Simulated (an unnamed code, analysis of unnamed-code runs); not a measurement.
# C (Fd-3m):V_C, thermodynamic levels from a 64-atom cell

Wanted: the transition levels of a vacancy in C (Fd-3m), from a cell of 64 host atoms with 1 C taken out.

Calculated with the unnamed code; place-levels on r2SCAN runs: charge-transition levels and formation energies with image-charge correction and potential alignment at the atomic sites.

**What experiment says.**

“Enhanced Electron Emission Performance and Air‐Surface Stability in ScO‐Terminated Diamond for Thermionic Energy Converters” (2024, pmc:11600692) quotes from earlier work for C, diamond (bulk crystal): band gap (experimental band gap used as input) 5.47 eV [Literature experimental gap used as input, no source or temperature given; indirect gap …].

## (1) The starting structure

The cell holds 63 atoms: 63 C. Cell: a = 7.121 Å, b = 7.121 Å, c = 7.121 Å, α = 90.0°, β = 90.0°, γ = 90.0°. It derives from C (space group Fd-3m). Nearest the centre at fractional (0.500, 0.500, 0.500): C23 at 1.54 Å, C38 at 1.54 Å, C60 at 1.54 Å, C16 at 1.54 Å, C28 at 2.52 Å, C27 at 2.52 Å, C19 at 2.52 Å, C12 at 2.52 Å.

The host's dielectric constants go in as inputs: 5.87 for the electrons alone, 5.87 with the ions, from a response run on this crystal (DFPT, PBEsol) at that run's own cell.

The cell's shortest repeat is 7.1 Å.

## (2) The runs of each charge state

A transition level is the Fermi level at which two charge states cost the same, so each charge needs its own total energy, at its own relaxed structure.

Each atom starts 0.05 Å or so off its site in a random direction: a symmetric start keeps its symmetry, and would miss off-centre moves and Jahn–Teller distortions. Forces are taken at the zone centre alone. The cell holds 1 electron more than the neutral one, with a uniform background that keeps it neutral on the whole. The moment is locked at 3 μB to get this spin state; other moments, where tried, are runs of their own.

The sampling was tested on the host first: at the k-points planned (1x1x1 Gamma-centred) its energy lies 0.098 eV an atom from the dense-mesh value, so the final energies take a denser sampling.

One of the inputs; charge, spin and start change from state to state.

Contents of qm1_M3.relax_smeared/input.yaml:

```yaml
crystal:
  lattice:
    - [7.1205178, 0.0, 0.0]
    - [0.0, 7.1205178, 0.0]
    - [0.0, 0.0, 7.1205178]
  atoms:
    - { symbol: C, position: [0.0, 0.0, 0.0] }
    - { symbol: C, position: [0.0, 0.25, 0.25] }
[... 9 atom lines left out ...]
    - { symbol: C, position: [0.25, 0.25, 0.5] }
[... 3 atom lines left out ...]
    - { symbol: C, position: [0.375, 0.375, 0.625] }
[... 2 atom lines left out ...]
    - { symbol: C, position: [0.25, 0.5, 0.25] }
[... 3 atom lines left out ...]
    - { symbol: C, position: [0.375, 0.625, 0.375] }
[... 3 atom lines left out ...]
    - { symbol: C, position: [0.25, 0.5, 0.75] }
    - { symbol: C, position: [0.25, 0.75, 0.5] }
[... 5 atom lines left out ...]
    - { symbol: C, position: [0.5, 0.25, 0.25] }
[... 3 atom lines left out ...]
    - { symbol: C, position: [0.625, 0.375, 0.375] }
[... 3 atom lines left out ...]
    - { symbol: C, position: [0.5, 0.25, 0.75] }
[... 1 atom line left out ...]
    - { symbol: C, position: [0.75, 0.25, 0.5] }
    - { symbol: C, position: [0.625, 0.125, 0.625] }
    - { symbol: C, position: [0.625, 0.375, 0.875] }
[... 3 atom lines left out ...]
    - { symbol: C, position: [0.5, 0.75, 0.25] }
    - { symbol: C, position: [0.75, 0.5, 0.25] }
[... 1 atom line left out ...]
    - { symbol: C, position: [0.625, 0.625, 0.125] }
[... 1 atom line left out ...]
    - { symbol: C, position: [0.875, 0.625, 0.375] }
[... 1 atom line left out ...]
    - { symbol: C, position: [0.5, 0.75, 0.75] }
    - { symbol: C, position: [0.75, 0.5, 0.75] }
    - { symbol: C, position: [0.75, 0.75, 0.5] }
    - { symbol: C, position: [0.625, 0.625, 0.625] }
[... 2 atom lines left out ...]
    - { symbol: C, position: [0.875, 0.875, 0.625] }
  host:
    repeats: [2, 2, 2]
    atoms:
      - { symbol: C, position: [0.0, 0.0, 0.0] }
      - { symbol: C, position: [0.0, 0.5, 0.5] }
      # ... 6 more atoms of the perfect host
total_charge: -1
basis:
  ecutwfc: 500
  xc_grid: 2
hamiltonian:
  xc: r2scan
kpoints:
  mp_grid: { grid: [1, 1, 1] }
magnetization:
  spin_polarized: true
  initial_magnetization: 3
  spin_locking: { lock_magnetization: hard }
scf:
  occupations: { method: fermi_dirac, width: 0.01 }
  max_iter: 80
output:
  forces: true
  charged_corrections:
    epsilon: 5.87
    static_epsilon: 5.87
    defect_position: [0.5, 0.5, 0.5]
relax:
  f_tol: 0.01
  max_steps: 80
  random_displacement: { amplitude: 0.05, seed: 1855 }
checkpoint:
  write: "../qm1_M3.relax_smeared.run"
  compress: false
  write_wavefunctions: true
  write_every: 100000
```

Command:

```console
dft run input.yaml --threads 4 --pin off --max-ram 8478MiB --backend cpu --events-out ev --progress --plain --runs-dir out
```

The relaxed structure is kept and the sampling changed to a 2×2×2 shifted mesh.

The run of this state that the levels use, under r2SCAN:

Contents of qm1_M3.point/input.yaml:

```yaml
crystal:
  checkpoint: "../qm1_M3.relax_smeared.run"
  host: checkpoint
total_charge: -1
basis:
  ecutwfc: 500
  xc_grid: 2
hamiltonian:
  xc: r2scan
kpoints:
  mp_grid: { grid: [2, 2, 2], shift: [0.5, 0.5, 0.5] }
magnetization:
  spin_polarized: true
  initial_magnetization: 3
  spin_locking: { lock_magnetization: hard }
scf:
  occupations: { method: fermi_dirac, width: 0.01 }
  max_iter: 80
output:
  forces: true
  eigenvalues: true
  charged_corrections:
    epsilon: 5.87
    static_epsilon: 5.87
    defect_position: [0.5, 0.5, 0.5]
  eigenstates: { localisation: true }
  populations: true
  efg: {}
checkpoint:
  read: "../qm1_M3.relax_smeared.run"
  write: "../qm1_M3.point.run"
  compress: false
  write_wavefunctions: false
  write_every: 100000
```

Relaxations under r2SCAN at the zone centre alone; times on 4 threads of Arm Neoverse V1, shared host:

```
charge  moment (μB)  occupations    outcome  steps  largest displacement against the far atoms (Å)  time
     0            0  fermi-dirac  converged      7                                            0.13  38 s
     0            2  fermi-dirac  converged      7                                            0.14  68 s
    −1            3  fermi-dirac  converged      5                                            0.12  49 s
    −1            1  fermi-dirac  converged      6                                            0.16  65 s
```

Single points under r2SCAN at a 2×2×2 shifted mesh; times on 4 threads of Arm Neoverse V1, shared host:

```
charge  moment (μB)  occupations    outcome  time
     0            0  fermi-dirac  converged  40 s
     0            2  fermi-dirac  converged  94 s
    −1            3  fermi-dirac  converged  80 s
    −1            1  fermi-dirac  converged  61 s
```

Distances (Å) from the ideal centre to the nearest atoms after relaxation with r2SCAN:

```csv
charge,moment (μB),1.,2.,3.,4.,5.,6.
−1,3,C 1.66,C 1.66,C 1.67,C 1.67,C 2.50,C 2.50
−1,1,C 1.65,C 1.66,C 1.66,C 1.70,C 2.50,C 2.50
0,0,C 1.65,C 1.65,C 1.66,C 1.66,C 2.46,C 2.46
0,2,C 1.65,C 1.68,C 1.68,C 1.68,C 2.49,C 2.49
```

## (3) place-levels, r2SCAN

A charged cell interacts with its images and the background, and its potential has another zero than the host's. place-levels removes the first by a point-charge model, screened by the static dielectric constant since the ions have relaxed around the charge, and the second by comparing potentials at atoms far from the defect.

The host is a run of the defect-free crystal in the same cutoffs, grids and k-points, so that basis and sampling errors cancel in part in the differences. The host is run in a cell of 8 atoms on a matching mesh. Its band edges are searched through the zone by a band path, so the gap is smaller than, or equal to, that on the mesh. Chemical potentials are energies per atom of C (diamond), run with the same functional and cutoff. Carbon is taken as diamond, which semilocal functionals can put about 0.1 eV an atom over graphite.

Contents of levels.point.yaml:

```yaml
host:
  run: host.point.run
states: [q0.point.run, q0_M2.point.run, qm1_M3.point.run, qm1_M1.point.run]
geometry_from:
  q0.point.run: q0.relax_smeared.run
  q0_M2.point.run: q0_M2.relax_smeared.run
  qm1_M3.point.run: qm1_M3.relax_smeared.run
  qm1_M1.point.run: qm1_M1.relax_smeared.run
chemical_potentials:
  C:
    energy: -251.555749
    dataset: <sha256 of the dataset>
epsilon: 5.87
static_epsilon: 5.87
vertical:
  - { from: qm1_M3.point.run, to: qm1_M3.point_neutral.run }
  - { from: qm1_M1.point.run, to: qm1_M1.point_neutral.run }
```

Command:

```console
dft place-levels levels.point.yaml -- --threads 4 --pin off --max-ram 8478MiB
```

The log of the run:

```text
[... repeated set-up lines and file paths are left out, and long positions are rounded to six places ...]
(0/-1) 1.650 eV above the valence edge, 2.711 eV under the conduction edge
formation energy of charge 0: +6.550 eV with the Fermi level at the valence edge
formation energy of charge -1: +8.201 eV with the Fermi level at the valence edge
vertical -1 to 0: no energy, since no alignment is typed
  the change from vertical[0].from (qm1_M3.point.run) to vertical[0].to (qm1_M3.point_neutral.run): by its potential at epsilon 5.87 it stands at 0.500 0.500 0.499, with an rms radius of about 2.9 Å (1.7 1.7 1.7 Å across the planes of the cell's vectors); [...]
vertical -1 to 0: no energy, since no alignment is typed
  the change from vertical[1].from (qm1_M1.point.run) to vertical[1].to (qm1_M1.point_neutral.run): by its potential at epsilon 5.87 it stands at 0.445 0.555 0.555, with an rms radius of about 2.8 Å (1.6 1.6 1.6 Å across the planes of the cell's vectors); [...]
  edges by r2scan, gap 4.361 eV; the host is sampled to repeats of 20.14 Å
  the defect's cells are sampled to repeats of 20.14 Å, like sampling
  charge 0: +0.000 eV for its dipole among its images, +0.008 omitted
  charge -1: -15826.4367 eV with its correction of +0.751 eV, at epsilon 5.87, aligned at sites: -0.2623 eV, mean over 35 atomic sites at or beyond 3.56 Å from the defect at [0.5000, 0.5000, 0.5000], with +0.000000 for the charge's moments and without [...]
  charge 0: states[0] (q0.point.run) stands 0.491 eV higher, with a moment of 0.00 μB against 2.00
  charge -1: states[3] (qm1_M1.point.run) stands 0.291 eV higher, with a moment of 1.00 μB against 3.00
  of states[1] (q0_M2.point.run): stability_check_not_made
  of states[2] (qm1_M3.point.run): it parts from the run at its places by a charge that spreads by about 1.7 Å along one vector (1.2 Å or more is wide), by its potential at epsilon 5.87, taken for that of held ions (one typed too small widens it), where the [...]
  of states[3] (qm1_M1.point.run): it parts from the run at its places by a charge that spreads by about 1.6 Å along one vector (1.2 Å or more is wide), by its potential at epsilon 5.87, taken for that of held ions (one typed too small widens it), where the [...]
  of vertical[0].from (qm1_M3.point.run): stability_check_not_made; [...]
  of vertical[1].from (qm1_M1.point.run): stability_check_not_made; [...]
```

Run time: 0.44 s. Hardware: 4 threads of Arm Neoverse V1, shared host.

Levels between the charges placed, in eV above the valence top:

```
        gap (eV)  (0/−1)
r2SCAN      4.36    1.65
```

Corrections by state:

```
charge  moment (μB)  image terms and alignment (eV)  band filling (eV)  ε used  over the lowest of its charge, as the program ranks them, band filling apart (eV)
     0          2.0                           0.000                  -       -                                                                              0.000
    −1          3.0                           0.751                  -    5.87                                                                              0.000
     0          0.0                           0.000                  -       -                                                                              0.491
    −1          1.0                           0.753                  -    5.87                                                                              0.291
```

The charged structures listed were also run neutral, and place-levels reads from each pair, by the potential or the spins, how wide the charge is by which they differ; that can be the carrier of either run.

```
charge  rms radius (Å)  spread where it is widest against the cell (Å)  wide from (Å)  reading
    −1             2.9                                            1.69           1.23     wide
```

The neutral runs of these pairs need not share the spin of the lowest neutral state, and very wide values only mean spread over the cell.

From the program's caveats on the states, each cut to its opening words:

- charge 0 (2 μB), −1 (3 μB), −1 (1 μB): flagged: stability check not made
- charge −1 (3 μB): it parts from the run at its places by a charge that spreads by about 1.7 Å along one vector (1.2 Å or more is wide), by its potential at epsilon 5.87, taken [...]
- charge −1 (1 μB): it parts from the run at its places by a charge that spreads by about 1.6 Å along one vector (1.2 Å or more is wide), by its potential at epsilon 5.87, taken [...]

Chemical potentials of the elements' reference phases, run alike. Formation energies (elemental references), with the Fermi level at the valence top and at the conduction bottom (gap 4.36 eV):

| charge | at valence top (eV) | at conduction bottom (eV) | correction included (eV) |
| --- | --- | --- | --- |
| 0 | 6.55 | 6.55 | 0.00 |
| −1 | 8.20 | 3.84 | 0.75 |

| Fermi level (eV) | lowest formation energy (eV) |
| --- | --- |
| 0.00 | 6.55 |
| 0.40 | 6.55 |
| 0.79 | 6.55 |
| 1.19 | 6.55 |
| 1.58 | 6.55 |
| 1.98 | 6.22 |
| 2.38 | 5.82 |
| 2.78 | 5.42 |
| 3.17 | 5.03 |
| 3.57 | 4.63 |
| 3.97 | 4.24 |
| 4.36 | 3.84 |

## (4) Outcome

```yaml
gap_of_the_host: 4.36 eV (r2SCAN)
level_0_minus_1: 1.65 eV above the valence top
lowest_of_the_charges_placed_just_above_the_valence_top_0p02_ev: 0
lowest_of_the_charges_placed_just_below_the_conduction_bottom_0p02_ev: −1
lowest_formation_energy_at_mid_gap_of_the_charges_run_elemental_references: 6.02 eV
```

Of the charges placed (−1 and 0), the lowest changes at 1.65 eV (0/−1) above the valence top, in a gap of 4.36 eV. Charges above 0 and below −1 were not placed, so these runs say nothing of levels that involve them. States placed: 0 at 2 μB and 0 μB; −1 at 3 μB and 1 μB. Other spin states or structures, where not listed, weren't placed. Limits: the images are only 7.1 Å apart; r2SCAN makes the gap too small and tends to spread out bound carriers; force components of up to 0.44 eV/Å remain in a run at the final settings.

Calculation against experiment:

| quantity | measured | r2SCAN |
| --- | --- | --- |
| band gap (least gap of the host) (eV) | 5.47 | 4.36 (-1.11 eV) |

Measured values from pmc:11600692 (2024).

How well it matches: The band gap is off by -1.11 eV: a clear miss. Local and semilocal functionals usually give gaps below the measured ones. Zero-point and thermal motion shift the measured gap.

[Logs are printed without paths, hosts, clocks, repeated set-up lines and the standing remarks that a program may print on its own settings, such as how far it seeks lower states.]

[Hosts, paths, dates, database ids (printed as entryN), source tags and the programs' standing remarks are cut or masked in the printed files.]

[Where a table of states has a column of steps, it counts the stored structures, which are thinned; the runs took as many ionic steps or more.]

[A defect's name tells the site on which it was built; relaxed atoms can leave that site.]

[For some hosts the program warned that the k-mesh of the response run may be too coarse for force constants and the static dielectric constant; such warnings are not shown here.]
